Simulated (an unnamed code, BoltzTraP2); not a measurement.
# Band extrema and thermoelectric coefficients of RbLuSe2, part 3 of 3

Aim: where do the bands of RbLuSe2 have their extrema, how heavy are electrons and holes, and what Seebeck coefficient follows?

unnamed code; DFT PBEsol, scalar-relativistic, plane waves, PAW.

So far, gap on the ground-state mesh (eV): step 2 (a first look on a coarse mesh) 1.82; step 3 (relaxing cell and atoms, k-mesh 9×9×9, smearing width 0.02 eV) 1.79; step 6 (k-mesh 9×9×9, smearing width 0.01 eV, other band count) 1.79.

### Step 8. The same bands in BoltzTraP2

A public code on the same bands checks the own sums.

This step: DFT PBEsol, scalar-relativistic, plane waves, PAW; rigid bands, constant relaxation time (BoltzTraP2 26.3.1).

Started as:

```sh
> btp2 -vv -n 2 interpolate -m 3 -e -0.1 -E 0.1 boltztrap.boltztrap
> btp2 -vv -n 2 integrate interpolation.bt2 200:900:200
```

Numbers of over 12 decimals in the logs are rounded to 6 here.

What it wrote:

```text
[... loader messages cut ...]
INFO    │ successfully loaded a VASP calculation
INFO    │ Fermi energy: 0.332207
INFO    │ Number of independent second-order linear response tensors: 2
INFO    │ Nvalence (before BANDANA) = 66.0
INFO    │ BANDANA output
INFO    │ 28 0.198398 0.237646 True
INFO    │ 29 0.207722 0.242568 True
INFO    │ 30 0.230476 0.285901 True
INFO    │ 31 0.240062 0.299894 True
INFO    │ 32 0.245967 0.299894 True
INFO    │ 33 0.364521 0.422880 True
INFO    │ 34 0.409102 0.455316 True
INFO    │ 35 0.416366 0.478679 True
INFO    │ 36 0.416366 0.504460 True
INFO    │ Nvalence (after BANDANA chops off low and high lying bands) = 10.0
INFO    │ there are 580 irreducible k points in the input
INFO    │ 1740 irreducible k points have been requested
INFO    │ 12 unique rotations
INFO    │ 20880 total k points in the sphere
INFO    │ 1855 irreducible k points have been generated
INFO    │ the interpolation took 0.512 s
INFO    │ about to save the results to <dir>
INFO    │ saving the results took 0.0835 s
INFO    │ successfully loaded a BT2 calculation
INFO    │ Fermi energy: 0.332207
INFO    │ sucessfully loaded interpolation.bt2
INFO    │ rebuilding the bands took 0.85 s
INFO    │ computing the DOS took 0.387 s
INFO    │ smoothing the DOS took 0.000607 s
INFO    │ Temperatures: [200. 400. 600. 800.]
INFO    │ Fermi level from DFT: 0.332207
INFO    │ Refined Fermi level: 0.332142
INFO    │ Intrinsic chemical potential for each T: [0.33214162 0.33214162 0.33214162 0.33214162]
INFO    │ Chemical potentials: [0.22168899 0.22200547 0.22232196 0.22263844 0.22295492 0.2232714
INFO    │  ...
INFO    │ computing the FD moments took 0.256 s
INFO    │ trace output file: interpolation.trace
INFO    │ conductivity/seebeck output file: interpolation.condtens
INFO    │ Hall coefficient output file: interpolation.halltens
INFO    │ JSON output file: interpolation.btj
```

Wall time 5.3 s (2 threads of Intel Xeon 6975P-C (Granite Rapids), shared host); peak memory 1.4 GiB.

Resolved: 1.6 or more steps of the interpolation mesh to the thermal or Fermi wavevector, and some 400 points in the thermal shell; interpolated between the rows of .condtens and .halltens to the stated doping; y agrees with x. Transport, by row, the first 40 of 48 rows:

| T (K) | doping (cm^-3, + holes) | mu - E_VBM (eV) | S x (uV/K) | S z (uV/K) | sigma/tau x (1/(Ω m s)) | sigma/tau z (1/(Ω m s)) | kappa_e/tau x (W/(m K s)) | kappa_e/tau z (W/(m K s)) | R_H xyz, B along z (cm³/C) | resolved by the mesh |
| --- | --- | --- | --- | --- | --- | --- | --- | --- | --- | --- |
| 200 | -1.00e21 | 2.022 | -24.5 | -21.8 | 6.34e19 | 3.33e19 | 2.85e14 | 1.57e14 | -0.00379 | yes |
| 200 | -3.00e20 | 1.881 | -64.9 | -53.4 | 1.93e19 | 1.19e19 | 9.11e13 | 5.43e13 | -0.0136 | no |
| 200 | -1.00e20 | 1.815 | -112.9 | -107.9 | 6.78e18 | 4.19e18 | 2.69e13 | 1.77e13 | -0.0399 | no |
| 200 | -3.00e19 | 1.775 | -190.3 | -188.7 | 2.01e18 | 1.29e18 | 8.34e12 | 4.97e12 | -0.136 | no |
| 200 | -1.00e19 | 1.751 | -275.2 | -277.2 | 6.86e17 | 4.35e17 | 2.67e12 | 1.59e12 | -0.398 | no |
| 200 | -1.00e18 | 1.708 | -471 | -472.9 | 6.89e16 | 4.35e16 | 2.56e11 | 1.55e11 | -3.98 | no |
| 200 | 1.00e18 | 0.0492 | 488.3 | 443.3 | 6.07e16 | 1.05e16 | 2.04e11 | 3.52e10 | 10.3 | no |
| 200 | 1.00e19 | 0.0064 | 287.6 | 251.8 | 6.36e17 | 1.01e17 | 2.15e12 | 3.42e11 | 1.01 | no |
| 200 | 3.00e19 | -0.0187 | 189.3 | 168.6 | 2.00e18 | 2.86e17 | 7.27e12 | 9.71e11 | 0.327 | no |
| 200 | 1.00e20 | -0.0572 | 112 | 87.2 | 5.92e18 | 8.06e17 | 3.06e13 | 2.79e12 | 0.0952 | no |
| 200 | 3.00e20 | -0.1142 | 64.2 | 21.8 | 1.86e19 | 1.52e18 | 7.26e13 | 5.76e12 | 0.0291 | yes |
| 200 | 1.00e21 | -0.2412 | 8.7 | -10.2 | 4.92e19 | 1.30e18 | 2.26e14 | 6.90e12 | 0.00887 | yes |
| 400 | -1.00e21 | 2.018 | -55.5 | -44.5 | 6.11e19 | 3.23e19 | 5.67e14 | 2.82e14 | -0.00391 | yes |
| 400 | -3.00e20 | 1.873 | -108.5 | -101.1 | 1.94e19 | 1.15e19 | 1.65e14 | 9.37e13 | -0.0133 | yes |
| 400 | -1.00e20 | 1.799 | -181.1 | -175.3 | 6.59e18 | 4.04e18 | 5.21e13 | 3.03e13 | -0.0404 | no |
| 400 | -3.00e19 | 1.743 | -275.8 | -270.5 | 1.99e18 | 1.24e18 | 1.51e13 | 8.88e12 | -0.135 | yes |
| 400 | -1.00e19 | 1.701 | -367.4 | -362.5 | 6.66e17 | 4.15e17 | 5.00e12 | 2.93e12 | -0.404 | yes |
| 400 | -1.00e18 | 1.62 | -564.4 | -559.8 | 6.67e16 | 4.16e16 | 4.97e11 | 2.91e11 | -4.04 | yes |
| 400 | 1.00e18 | 0.1388 | 573 | 524.1 | 6.09e16 | 7.50e15 | 4.40e11 | 3.41e10 | 9.5 | yes |
| 400 | 1.00e19 | 0.0577 | 375.6 | 326.9 | 6.09e17 | 7.35e16 | 4.43e12 | 3.38e11 | 0.946 | yes |
| 400 | 3.00e19 | 0.0162 | 283.4 | 234.5 | 1.82e18 | 2.11e17 | 1.34e13 | 9.87e11 | 0.313 | yes |
| 400 | 1.00e20 | -0.0373 | 190.1 | 136.5 | 5.93e18 | 6.12e17 | 4.46e13 | 3.04e12 | 0.0914 | yes |
| 400 | 3.00e20 | -0.1048 | 113.2 | 52.8 | 1.71e19 | 1.25e18 | 1.27e14 | 7.95e12 | 0.0294 | yes |
| 400 | 1.00e21 | -0.238 | 40.6 | 60.7 | 4.69e19 | 1.55e18 | 4.02e14 | 3.25e13 | 0.00868 | yes |
| 600 | -1.00e21 | 2.01 | -82.5 | -63.5 | 6.03e19 | 3.09e19 | 8.13e14 | 3.62e14 | -0.00391 | yes |
| 600 | -3.00e20 | 1.859 | -149 | -137.2 | 1.91e19 | 1.10e19 | 2.35e14 | 1.20e14 | -0.0133 | yes |
| 600 | -1.00e20 | 1.772 | -229.9 | -219.8 | 6.47e18 | 3.85e18 | 7.55e13 | 3.99e13 | -0.0401 | yes |
| 600 | -3.00e19 | 1.698 | -328.3 | -318.9 | 1.95e18 | 1.18e18 | 2.22e13 | 1.19e13 | -0.134 | yes |
| 600 | -1.00e19 | 1.638 | -421.4 | -412.2 | 6.53e17 | 3.94e17 | 7.36e12 | 3.95e12 | -0.402 | yes |
| 600 | -1.00e18 | 1.518 | -619 | -609.9 | 6.53e16 | 3.95e16 | 7.32e11 | 3.94e11 | -4.02 | yes |
| 600 | 1.00e18 | 0.2443 | 623.7 | 572.4 | 5.74e16 | 5.53e15 | 5.55e11 | 4.96e10 | 9.23 | yes |
| 600 | 1.00e19 | 0.1239 | 425.9 | 374.7 | 5.73e17 | 5.45e16 | 5.56e12 | 5.00e11 | 0.922 | yes |
| 600 | 3.00e19 | 0.0644 | 332.5 | 281.5 | 1.71e18 | 1.58e17 | 1.67e13 | 1.51e12 | 0.306 | yes |
| 600 | 1.00e20 | -0.0072 | 233 | 183 | 5.61e18 | 4.74e17 | 5.52e13 | 5.18e12 | 0.0907 | yes |
| 600 | 3.00e20 | -0.0888 | 147.3 | 107.3 | 1.60e19 | 1.07e18 | 1.63e14 | 1.73e13 | 0.0297 | yes |
| 600 | 1.00e21 | -0.2296 | 65.4 | 156.1 | 4.44e19 | 2.22e18 | 5.36e14 | 7.02e13 | 0.00882 | yes |
| 800 | -1.00e21 | 1.999 | -106.5 | -80.1 | 5.95e19 | 2.92e19 | 1.03e15 | 4.08e14 | -0.00388 | yes |
| 800 | -3.00e20 | 1.838 | -182.3 | -164.1 | 1.87e19 | 1.04e19 | 3.01e14 | 1.36e14 | -0.0132 | yes |
| 800 | -1.00e20 | 1.736 | -267.2 | -251.3 | 6.34e18 | 3.63e18 | 9.80e13 | 4.58e13 | -0.0399 | yes |
| 800 | -3.00e19 | 1.644 | -367.3 | -352.1 | 1.91e18 | 1.11e18 | 2.91e13 | 1.37e13 | -0.133 | yes |

Where its mesh resolves the carriers it lies within 1 µV/K of the own sums, in the mean over directions.

### Step 9. What came out

| Item | Value |
| --- | --- |
| gap | 1.759 eV, indirect |
| valence-band maximum | Γ |
| conduction-band minimum | F |
| electron masses (mₑ) | 0.251, 0.477, 1.8 |
| electron valleys | 3 |
| hole masses along [100], from the top branch down (mₑ) | 0.657, 0.159 |
| hole masses along [001], from the top branch down (mₑ) | 2.13, 2.13 |
| Seebeck coefficient at 300 K, n-type 1e19 cm⁻³ (x, y, z) | -331, -331, -327 µV/K |
| Seebeck coefficient at 300 K, p-type 1e19 cm⁻³ (x, y, z) | 334, 334, 300 µV/K |

**Reading.** RbLuSe2 has an indirect gap of 1.76 eV at this level, from Γ to F, with conductivity masses of 0.45 mₑ (from the curvature) for electrons and 0.62 mₑ (thermal average) for holes. The conduction valley is strongly anisotropic: its heaviest mass is 7.2 times its lightest. The valence top is 2-fold degenerate, so holes have several branches whose masses depend on direction. At 1e20 cm⁻³ and 300 K the power factor over τ is larger for electrons, by a factor of 1.2; equal relaxation times are assumed, which favours heavy bands. BoltzTraP2 and the finer own interpolation differ by 0 µV/K in the median over 12 shared points, 0 at most. Between 1e17 and 1e18 cm⁻³ the Seebeck coefficient of holes falls by 198 µV/K, the (k/e) ln 10 = 198 µV/K a decade of a non-degenerate gas. Semilocal functionals usually give gaps that are too small, and light masses that are too light along with them. Spin–orbit coupling is left out, which can shift and split bands of the heavier elements.

[Launcher and loader lines and one remark on files are left out of these logs.]

[Logs are printed without paths, hosts, clocks, repeated set-up lines and the standing remarks that a program may print on its own settings, such as how far it seeks lower states.]

[Hosts, paths, dates, database ids (printed as entryN), source tags and the programs' standing remarks are cut or masked in the printed files.]
